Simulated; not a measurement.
# Electron–phonon scattering in MgB2 (P6/mmm)

How good a conductor is MgB2 (P6/mmm) when only phonons scatter, and how much computing does the answer need?

Method: DFT PBE, scalar-relativistic, plane waves, PAW; PAW set soft_1.

**What experiment says.**

“Heat Capacity of MgB2: Evidence for Moderately Strong Coupling Behavior” (2001, arxiv:cond-mat/0102432) reports for MgB2, by relaxation calorimetry in 9 T field (phase-pure sintered polycrystalline pellet; superconductivity not completely suppressed at 9 T): Sommerfeld coefficient γ (linear heat capacity term from cP/T versus T^2 at 9 T) 3.1 ± 0.1 mJ/(mol K²).

### Step 1. The starting structure

The structure is hexagonal, space group P6/mmm (No. 191). The conventional cell has a = 3.085 Å, b = 3.085 Å, c = 3.523 Å, α = 90.00°, β = 90.00°, γ = 120.00°. Nearest to Mg lie 12 B at 2.51 Å. Nearest to B lie 3 B at 1.78 Å and 6 Mg at 2.51 Å. Farther neighbours are not listed.

### Step 2. Relaxation

Lattice constant and positions set the bands and the force constants, so the cell is relaxed first.

Input file input.yaml:

```yaml
crystal:
  lattice:
    - [3.085, 0.0, 0.0]
    - [-1.5425, 2.6716883707, 0.0]
    - [0.0, 0.0, 3.523]
  atoms:
    - { symbol: Mg, position: [0.0, 0.0, 0.0] }
    - { symbol: B, position: [0.3333333333, 0.6666666667, 0.5] }
    - { symbol: B, position: [0.6666666667, 0.3333333333, 0.5] }
kpoints:
  mp_grid: { grid: [12, 12, 8] }
hamiltonian:
  xc: pbe
  pseudopotentials: { kind: paw, paw: { folder: soft_1 } }
scf:
  occupations: { method: gaussian, width: 0.1 }
output:
  forces: true
  stress: true
  eigenvalues: true
relax:
  adjacent_minimum: "off"
  f_tol: 0.005
  max_steps: 80
  cell: { stress_tol: 0.05 }
```

Command:

```
$ dft run input.yaml --threads 16 --pin off --max-ram 92160MiB --backend cuda --events-out ev --progress --plain --runs-dir out --max-vram 78GiB
```

Numbers of over 12 decimals in the logs are rounded to 6 here.

The log of the run:

```text
Engine: dft, aarch64-unknown-linux-gnu
Pseudopotentials: kind: paw
Pseudopotential: Mg, paw, valence charge 10, recommended cutoff 420 eV (normal), soft_1/Mg.paw
Pseudopotential: B, paw, valence charge 3, recommended cutoff 420 eV (normal), soft_1/B.paw
Functional definition: PBE
  parameter kappa = 0.804
  parameter beta = 0.066725
  exchange = pbe_x(kappa = kappa, mu = beta*pi^2/3)
  correlation = pbe_c(beta = beta)
[...]
Crystal: 3 atoms, lattice volume = 29.037 Å³
Basis set: ecut = 420 eV, 563 PW (Γ), exchange–correlation on 48×48×48 points (8 copies of the dense FFT grid, shifted against one another)
Bands: 12, of which v1, the nominal top of the filled ones, is band 8 counted from 1 (7 counted from 0)
Symmetry: 24 space group operations
Space group: P6/mmm (ITA 191), of the structure as read, at distance tolerance 3.1e-5 Å
k-points: 95 of 1152
Non-local potential: Mg, projectors of the file, l = 0: 3, l = 1: 2, l = 2: 1
Non-local potential: B, projectors of the file, l = 0: 2, l = 1: 2, l = 2: 1
PAW form: soft (Blöchl's): semilocal exchange-correlation on the pseudo side does not see the compensation charge
PAW one-centre angular grid: Mg, 110 points (default); XC on 64 Gauss nodes
PAW one-centre angular grid: B, 110 points (default); XC on 64 Gauss nodes
Initial density: superposition of atomic densities (chi_scale 0.1, normalization cell, long waves kept (reshape's long-wave potential 0.00 eV rms))
Initial wavefunctions: pseudopotential atomic-orbital guess
[...]
Functional: x = pbe(κ = 0.804, μ = 0.219515), c = pbe(β = 0.066725)
SCF iter   1: F=—  HF=-2237.055606 eV  |F-HF|=—  |Δ(HF+E_count)|=         —  Δρ=7.70e-2  dr2=2.89e0  ethr=3.10e-3  ⟨swp⟩=5.0  Hψ=5964  notcnv=0
preconditioner: auto → none  [metal: Δε(μ)=0.093 eV  Ē_g=11.640 eV  σ=0.100 eV  W_gap=0.44  n_scr=8 (ndim 8)  ℏωp=19.5 eV  f_vac=0.000  D(μ)=0.36/eV (n_scr^D=0)  sad-step TF]
SCF iter   2: F=—  HF=-2236.413701 eV  |F-HF|=—  |Δ(HF+E_count)|=   6.42e-1  Δρ=4.58e-2  dr2=1.13e0  ethr=3.10e-3  ⟨swp⟩=2.0  Hψ=2340  notcnv=0
[...]
SCF iter   7: F=-2236.023117 eV  HF=-2236.023117 eV  |F-HF|=1.14e-9  |Δ(HF+E_count)|=   2.18e-7  Δρ=3.52e-6  dr2=1.81e-9  ethr=6.25e-10  ⟨swp⟩=6.1  Hψ=6843  notcnv=0
SCF 1 converged in 7 iterations: F = -2236.023117 eV  dr2 = 1.81e-9
  greatest PAW one-centre occupation: 1.000 electrons in one spin orbital (limit 2), on the Mg atom at site 0 (counted from 0), in its partial waves of l = 0
relax step   1: F+E_penalty+E_count = -2236.02311712 eV  Δ(F+E_penalty+E_count) = +0.000e0 eV  max|allowed force component| = 1.943e-16 eV/Å  Δτ_max = 0.0000 Å  P = -1.016 GPa  Ω = 29.037 Å³  (7 SCF iters, dr2 threshold 1.00e-7 eV, accepted)
[...]
Crystal: 3 atoms, lattice volume = 28.902 Å³
[...]
iter 1 solved again at ethr=1.21e-6 eV; its pass at ethr=3.10e-3 eV (dr2=1.94e-4 eV) is discarded
SCF iter   1: F=—  HF=-2236.023811 eV  |F-HF|=—  |Δ(HF+E_count)|=         —  Δρ=5.96e-4  dr2=1.91e-4  ethr=1.21e-6  ⟨swp⟩=1.6  Hψ=6653  notcnv=0
preconditioner: auto → none  [metal: Δε(μ)=0.017 eV  Ē_g=11.182 eV  σ=0.100 eV  W_gap=0.10  n_scr=8 (ndim 8)  ℏωp=19.5 eV  f_vac=0.000  D(μ)=0.94/eV (n_scr^D=8)]
SCF iter   2: F=—  HF=-2236.023778 eV  |F-HF|=—  |Δ(HF+E_count)|=   3.34e-5  Δρ=7.44e-5  dr2=2.53e-6  ethr=1.19e-6  ⟨swp⟩=2.0  Hψ=1431  notcnv=0
[...]
SCF iter   4: F=-2236.023776 eV  HF=-2236.023776 eV  |F-HF|=6.39e-9  |Δ(HF+E_count)|=   3.24e-7  Δρ=5.31e-6  dr2=5.14e-9  ethr=1.87e-9  ⟨swp⟩=5.0  Hψ=5952  notcnv=0
SCF 2 converged in 4 iterations: F = -2236.023776 eV  dr2 = 5.14e-9
relax step   2: F+E_penalty+E_count = -2236.02377564 eV  Δ(F+E_penalty+E_count) = -6.585e-4 eV  max|allowed force component| = 1.203e-16 eV/Å  Δτ_max = 0.0000 Å  P = -0.336 GPa  Ω = 28.902 Å³  energy of the carried Pulay correction = +1.022e-4 eV  (4 SCF iters, dr2 threshold 3.00e-7 eV, accepted)
[...]
Crystal: 3 atoms, lattice volume = 28.838 Å³
[...]
iter 1 solved again at ethr=3.13e-7 eV; its pass at ethr=3.10e-3 eV (dr2=5.02e-5 eV) is discarded
[...]
SCF iter   3: F=-2236.023891 eV  HF=-2236.023891 eV  |F-HF|=9.13e-8  |Δ(HF+E_count)|=   4.15e-7  Δρ=1.86e-5  dr2=8.11e-8  ethr=1.87e-9  ⟨swp⟩=5.1  Hψ=6468  notcnv=0
SCF 3 converged in 3 iterations: F = -2236.023891 eV  dr2 = 8.11e-8
relax step   3: F+E_penalty+E_count = -2236.02389121 eV  Δ(F+E_penalty+E_count) = -1.156e-4 eV  max|allowed force component| = 1.480e-16 eV/Å  Δτ_max = 0.0000 Å  P = +0.003 GPa  Ω = 28.838 Å³  energy of the carried Pulay correction = +1.509e-4 eV  (3 SCF iters, dr2 threshold 3.00e-7 eV, accepted)
[...]
iter 1 solved again at ethr=5.17e-8 eV; its pass at ethr=3.10e-3 eV (dr2=8.28e-6 eV) is discarded
SCF iter   1: F=—  HF=-2236.023691 eV  |F-HF|=—  |Δ(HF+E_count)|=         —  Δρ=2.50e-5  dr2=9.34e-8  ethr=5.17e-8  ⟨swp⟩=3.4  Hψ=9743  notcnv=0
[...]
SCF iter   2: F=—  HF=-2236.023751 eV  |F-HF|=—  |Δ(HF+E_count)|=   6.00e-5  Δρ=1.21e-5  dr2=1.76e-8  ethr=5.84e-10  ⟨swp⟩=2.2  Hψ=1696  notcnv=0
SCF iter   3: F=—  HF=-2236.023751 eV  |F-HF|=—  |Δ(HF+E_count)|=   6.97e-9  Δρ=1.35e-6  dr2=6.80e-10  ethr=1.10e-10  ⟨swp⟩=2.0  Hψ=1864  notcnv=0
SCF iter   4: F=-2236.023751 eV  HF=-2236.023751 eV  |F-HF|=1.77e-11  |Δ(HF+E_count)|=  1.00e-10  Δρ=4.17e-7  dr2=1.94e-11  ethr=1.00e-12  ⟨swp⟩=5.4  Hψ=6773  notcnv=0
SCF 4 converged in 4 iterations: F = -2236.023751 eV  dr2 = 1.94e-11
relax step   4: F+E_penalty+E_count = -2236.02375141 eV  Δ(F+E_penalty+E_count) = +1.398e-4 eV  max|allowed force component| = 1.573e-16 eV/Å  Δτ_max = 0.0000 Å  P = -0.001 GPa  Ω = 28.838 Å³  stress off target by 1.17e-2 GPa  SCF on the basis re-selected at this cell (its energy is not comparable with the rows above)  (4 SCF iters)
basis re-selected at this cell: Δ(F+E_penalty+E_count) = +1.398e-4 eV, ΔP = -0.004 GPa vs the last step (what re-selecting the basis moved, of the pressure what is left beyond the Pulay correction that the steps carried, after the strain that the cell walked since its last selection, with what the two solves' SCF thresholds leave and, on support functions, any second-order correction that the steps lacked; it is no m [...]
SCF converged after 4 iterations
Free energy (F): -2236.023751 eV
Harris-Foulkes:  -2236.023751 eV  (|F-HF|=1.77e-11)
Internal energy: -2236.019088 eV  (E = F + TS)
E sigma→0 (E₀):  -2236.021420 eV
Entropy (-TS):   -0.004663 eV (-1.554 meV/atom)
Fermi energy:    9.286461 eV
--- Per-component energies (eV) ---
  E_band       = -293.030200
  E_kinetic    = 169.000936
  E_local      = -1605.290179  (includes V_loc(G=0)·N_el)
  E_nonlocal   = 210.913690
  E_hartree    = 546.134957
  E_xc         = -92.858454
  E_vxc        = -112.398346  (∫ρ·V_xc dr)
  E_paw        = -456.753828  (= ΣΔE_a)
  E_vpaw       = -47.526046  (= ΣTr[D̂ρ^β])
  E_aug_tail   = -0.000172  (compensation charges beyond the density's cutoff)
  E_ewald      = -1007.166039
  E_smearing   = -0.004663  (= −TS)
  E_closure    = 0.000000  (closes the sum)
  Σ components = -2236.023751   (vs F -2236.023751, Δ=0.00e0)
--- Forces (eV/Å), atoms counted from 1 ---
  atom   1  Mg    -0.00000000     0.00000000     0.00000000
  atom   2  B      0.00000000    -0.00000000     0.00000000
  atom   3  B      0.00000000     0.00000000     0.00000000
  max |Σ_I F_I| component: 2.78e-17 eV/Å
--- Stress (GPa, compression-positive) ---
        0.004296       0.000000       0.000000
        0.000000       0.004296       0.000000
        0.000000       0.000000      -0.011705
  P = ⅓ Tr σ = -0.0010 GPa (-0.010 kbar)
--- Band table (eV; the first three rows and the last of 95) ---
  k-point 0: bands = [... 4 lower, -3.1916, 6.3234, 9.6231, 9.6231, 10.9408, 15.5848, 15.5848, 17.3856]
  k-point 1: bands = [... 4 lower, -3.0559, 5.3547, 9.6745, 9.6745, 12.2264, 15.6293, 15.6293, 17.3623]
  k-point 2: bands = [... 4 lower, -2.6760, 3.7334, 9.8037, 9.8037, 14.7878, 15.7424, 15.7424, 17.3062]
  k-point 94: bands = [... 4 lower, 2.8822, 2.8822, 4.0746, 7.2509, 7.2509, 12.8557, 20.9482, 21.2048]
--- Relaxed structure (3 steps of the walk, 3 accepted, 1 SCFs on fresh bases) ---
  F+E_penalty+E_count = -2236.02375141 eV   max|allowed force component| = 1.573e-16 eV/Å   (the final SCF, on the basis selected at the relaxed cell)
  cell:  # Å, volume = 28.8384 Å³
    - [3.078385, 0.0, 0.0]
    - [-1.539192, 2.665959, 0.0]
    - [0.0, 0.0, 3.513946]
  atoms:
    - { symbol: Mg, position: [0, 0, 0.0] }
    - { symbol: B, position: [0.333333, 0.666667, 0.500000] }
    - { symbol: B, position: [0.666667, 0.333333, 0.500000] }
```

Elapsed: 3.1 s, on 1 × NVIDIA GB200 with 16 threads of Arm Neoverse V2, shared host; peak memory 1.1 GiB.

Step by step:

```
step  energy less that of the first step (eV)  largest force component (eV/Å)  pressure (GPa)  volume (Å³)
   1                                   0.0000                          0.0000           -1.02        29.04
   2                                  -0.0007                          0.0000           -0.34        28.90
   3                                  -0.0008                          0.0000            0.00        28.84
  4*                                  -0.0006                          0.0000            0.00        28.84
```

Relaxation steps marked * repeat the geometry before them on a plane-wave basis chosen anew for their cell, so energy and pressure can jump there.

Forces are held to the 24 operations that the run works with; a distortion that breaks them can't arise in this run.

```
conventional cell, symmetrised  before  after  change
                         a (Å)   3.085  3.078  -0.2 %
                         b (Å)   3.085  3.078  -0.2 %
                         c (Å)   3.523  3.514  -0.3 %
              volume (Å³/atom)    9.68   9.61  -0.7 %
```

Final coordinates:

```cif
data_structure
_symmetry_space_group_name_H-M 'P 1'
_symmetry_Int_Tables_number 1
_cell_length_a 3.0784
_cell_length_b 3.0784
_cell_length_c 3.5139
_cell_angle_alpha 90.000
_cell_angle_beta 90.000
_cell_angle_gamma 120.000
_cell_volume 28.84
loop_
_atom_site_label
_atom_site_type_symbol
_atom_site_fract_x
_atom_site_fract_y
_atom_site_fract_z
_atom_site_occupancy
Mg1 Mg 0.00000 0.00000 0.00000 1
B2 B 0.33333 0.66667 0.50000 1
B3 B 0.66667 0.33333 0.50000 1
```

This step gave:

```
pressure          : -0.001037 GPa
volume per atom   : 9.613 Å³/atom
metallic on mesh  : yes
gap on the k-mesh : 0 eV
```

The largest force is now zero by symmetry and the largest stress component 0.012 GPa.

### Step 3. Relaxing tightly for phonons

No force is left; the cell is relaxed once more with another smearing and tight thresholds.

input.yaml, the sections that differ from step 2:

```yaml
crystal:
  lattice:
    - [3.0783845877, 0.0, 0.0]
    - [-1.5391922939, 2.6659592556, 0.0]
    - [0.0, 0.0, 3.5139457496]
  atoms:
    - { symbol: Mg, position: [0.0, 0.0, 0.0] }
    - { symbol: B, position: [0.3333333333, 0.6666666667, 0.5] }
    - { symbol: B, position: [0.6666666667, 0.3333333333, 0.5] }
scf:
  occupations: { method: methfessel_paxton, width: 0.2 }
relax:
  adjacent_minimum: "off"
  f_tol: 0.001
  max_steps: 60
  cell: { stress_tol: 0.01 }
# kpoints, hamiltonian, output: as in step 2
```

The log of the run:

```text
[the first part of the log is left out]
  E_vxc        = -112.401483  (∫ρ·V_xc dr)
  E_paw        = -456.756420  (= ΣΔE_a)
  E_vpaw       = -47.531196  (= ΣTr[D̂ρ^β])
  E_aug_tail   = -0.000172  (compensation charges beyond the density's cutoff)
  E_ewald      = -1007.139770
  E_smearing   = -0.001444  (= −TS)
  E_closure    = -0.000000  (closes the sum)
  Σ components = -2236.022292   (vs F -2236.022292, Δ=0.00e0)
[...]
--- Stress (GPa, compression-positive) ---
       -0.005517      -0.000000       0.000000
       -0.000000      -0.005517       0.000000
        0.000000       0.000000       0.004174
  P = ⅓ Tr σ = -0.0023 GPa (-0.023 kbar)
--- Band table (eV; the first three rows and the last of 95) ---
[...]
--- Relaxed structure (2 steps of the walk, 2 accepted, 1 SCFs on fresh bases) ---
[...]
cell:  # Å, volume = 28.8405 Å³
    - [3.078140, 2.8865283023203147e-11, 0.0]
    - [-1.539070, 2.665748, 0.0]
    - [0.0, 0.0, 3.514760]
  atoms:
    - { symbol: Mg, position: [0, 0, 0.0] }
    - { symbol: B, position: [0.333333, 0.666667, 0.5] }
    - { symbol: B, position: [0.666667, 0.333333, 0.5] }
```

It took 2.4 s on 1 × NVIDIA GB200 with 16 threads; peak memory 1.1 GiB.

Little changed from the start: no atom moved by 0.005 Å and no cell edge by 0.1 %.

Numbers from this step:

```
pressure        : -0.002287 GPa
volume per atom : 9.614 Å³/atom
```

The largest force is now zero by symmetry and the largest stress component 0.0055 GPa, small enough for phonons.

(Part 1 of 3 ends here.)

[Logs are printed without paths, hosts, clocks, repeated set-up lines and the standing remarks that a program may print on its own settings, such as how far it seeks lower states.]

[Hosts, paths, dates, database ids (printed as entryN), source tags and the programs' standing remarks are cut or masked in the printed files.]
